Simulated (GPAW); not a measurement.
# AlN (Fm-3m): refractive index against wavelength

The refractive index of AlN (Fm-3m) below the direct gap (6.28 eV on the mesh) is read from one computed spectrum, n = √(Re ε).

Symmetry: Fm-3m, No. 225, cubic system. The conventional cell has a = 3.956 Å, b = 3.956 Å, c = 3.956 Å, α = 90.00°, β = 90.00°, γ = 90.00°. Al on site a is surrounded by 6 N at 1.98 Å. N on site b has 6 Al at 1.98 Å as nearest neighbours.

Method: GPAW 26.7.0, LDA, RPA, k-mesh 16×16×16, local fields up to 80 eV, Lorentzian half width 0.2 eV.

Launch of the response step: `OMP_NUM_THREADS=1 python df.py`. The run took 15 s, its band step included, on 1 thread of Arm Neoverse V2, with other jobs on the host.

```tsv
wavelength (nm)	photon energy E (eV)	n
700	1.771	2.2425
633	1.959	2.2489
532	2.331	2.2639
450	2.755	2.2849
405	3.061	2.3030
365	3.397	2.3260
308	4.025	?
```

In the single-oscillator model n² − 1 = E₀E_d/(E₀² − E²), so 1/(n² − 1) = E₀/E_d − E²/(E₀E_d) is linear in E².

Working, on the rows shown:

| x = E² (eV²) | y = 1/(n² − 1) |
| --- | --- |
| 3.13716 | 0.248212 |
| 3.83641 | 0.246454 |
| 5.43137 | 0.24241 |
| 7.59115 | 0.236924 |
| 9.37179 | 0.232352 |
| 11.5384 | 0.226743 |

Means: x̄ = 6.8177, ȳ = 0.23885. Σ(x − x̄)(y − ȳ) = -0.1373, Σ(x − x̄)² = 53.76. Slope = -0.1373 / 53.76 = -0.002554; intercept = ȳ − slope · x̄ = 0.25626. Turned back into n, the line misses the rows shown by at most 0.00021.

Problem. Predict the last column of the withheld row from the fit.

Solution. At x = 16.204 the line gives y = 0.21488, that is 2.3778. The run gave 2.3798, so the extrapolation is off by 0.002, 1.5 % of the range in the table.

Refitted with all rows, the slope is -0.002581 and the intercept 0.25642. These give E₀ = √(intercept/−slope) = 9.97 eV and E_d = E₀/intercept = 38.9 eV; E₀ is 1.6 times the direct gap. The electronic limit at long wavelengths, without lattice vibrations, is n = √(1 + 1/intercept) = 2.214. Excitons are left out; LDA gaps are as a rule too small. The values come from a sum over the points of one k-mesh and carry its error, which grows as the direct gap shrinks. The local-field cutoff holds few shells of reciprocal vectors for this small cell, so ε∞ can read a few per cent high.

[Logs are printed without paths, hosts, clocks, repeated set-up lines and the standing remarks that a program may print on its own settings, such as how far it seeks lower states.]
